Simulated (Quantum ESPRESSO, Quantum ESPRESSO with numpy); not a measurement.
## BP: hole mobility, acoustic against temperature, fitted and tested on a withheld row

System: BP, 1 B and 1 P in the cell, space group F-43m. Cell as run: a = 3.209, b = 3.209, c = 3.209 Å, angles 60.0, 60.0, 60.0°, 2 atoms. From the study “What limits the mobility in BP”.

Method: DFT LDA, scalar-relativistic, plane waves, GBRV ultrasoft pseudopotentials (Quantum ESPRESSO 7.5). Settings shared by all rows: cutoff 40 Ry, fixed occupations. The relaxation-time mobilities include in-scattering, computed again from the inputs after a first pass without it. Two models stand side by side: the polaron model dresses the carrier and counts polar modes alone, while the relaxation-time model keeps the bare mass and adds acoustic and impurity scattering, so their mobilities need not agree. Hellwarth's formula also reads low where kT is well under the phonon energy, by about 3kT/2ħω. These are closed-form models on parabolic, isotropic bands, good for trends.

Models at n = N_ionised = 1e16 cm^-3; no intervalley or optical deformation scattering.

The table, with one value held back:

```tsv
temperature (K)	hole mobility, acoustic (cm²/Vs)
100	19300
150	10500
200	6810
300	3710
400	2410
500	?
700	1040
```

Q: What hole mobility, acoustic should the row at temperature = 500 K hold? Fit a suitable law to the other rows.

**Law.** Phonon-limited mobilities often follow a power of the temperature over a limited range, a straight line of ln μ against ln T. Only rows from 200 K up are used. In symbols, ln μ = c0 + c1 ln T, with hole mobility, acoustic in cm²/Vs.

**Fit.** Least squares on 4 rows: the means are 5.88617 for ln T and 7.94482 for ln μ; the sums about the means are Sxx = 0.832076 and Sxy = -1.24811. So c1 = Sxy/Sxx = -1.5 and c0 = 7.94482 − c1 × 5.88617 = 16.774.

```tsv
temperature (K)	ln T	ln μ	computed	fit	computed − fit
200	5.2983	8.8261	6810	6812.7	-2.7
300	5.7038	8.2188	3710	3708.2	1.8
400	5.9915	7.7874	2410	2408.5	1.5
700	6.5511	6.9470	1040	1040.4	-0.4
```

The exponent is c1 = -1.5, so μ goes as T^-1.5 over this range. This recovers the T^(−3/2) law that the deformation-potential formula has built in.

**Prediction.** At temperature = 500 K, ln T = 6.2146, the fit gives ln μ = 7.4521, so the law predicts 1723.5 cm²/Vs. The computed value is 1720 cm²/Vs, 3.5 below the prediction (0.2 % of it). The row lies between fitted rows, so this is an interpolation.

Wall times in the study that this comes from, which may hold more runs than are used here (LDA, BP, 2 atoms, cutoff 40 Ry), on shared hosts:

| program | run | k-mesh | dense mesh | hardware | runs | wall time |
| --- | --- | --- | --- | --- | --- | --- |
| Quantum ESPRESSO's pw.x | SCF | 6×6×6 | – | 4 MPI ranks of Arm Neoverse V2 | 1 | 1.2 s |
| Quantum ESPRESSO's pw.x | SCF | 10×10×10 | – | 4 MPI ranks of Arm Neoverse V2 | 1 | 2.3 s |
| Quantum ESPRESSO's pw.x | states at fixed density | 22×22×22 | 22×22×22 | 4 MPI ranks of Arm Neoverse V2 | 1 | 17 s |
| Quantum ESPRESSO's pw.x | bands at fixed density | – | – | 4 MPI ranks of Arm Neoverse V2 | 10 | 1 to 5.9 s each |
| Quantum ESPRESSO's pw.x | SCF | 8×8×8 | – | 4 MPI ranks of Arm Neoverse V2 | 4 | 1.7 to 2.4 s each |
| Quantum ESPRESSO's pw.x | relaxation of atoms | 8×8×8 | – | 4 MPI ranks of Arm Neoverse V2 | 2 | 4.7 to 5 s each |
| Quantum ESPRESSO's ph.x | phonons by linear response | 10×10×10 | – | 4 MPI ranks of Arm Neoverse V2 | 1 | 14 s |
| Quantum ESPRESSO's dynmat.x | zone-centre modes, IR and Raman | 10×10×10 | – | 1 thread of Arm Neoverse V2 | 2 | 0.47 s each |

Each time is that of one step. Some steps read the files of earlier runs, which need not all be listed here.

[Launcher and loader lines and one remark on files are left out of these logs.]

[Logs are printed without paths, hosts, clocks, repeated set-up lines and the standing remarks that a program may print on its own settings, such as how far it seeks lower states.]

[Hosts, paths, dates, database ids (printed as entryN), source tags and the programs' standing remarks are cut or masked in the printed files.]
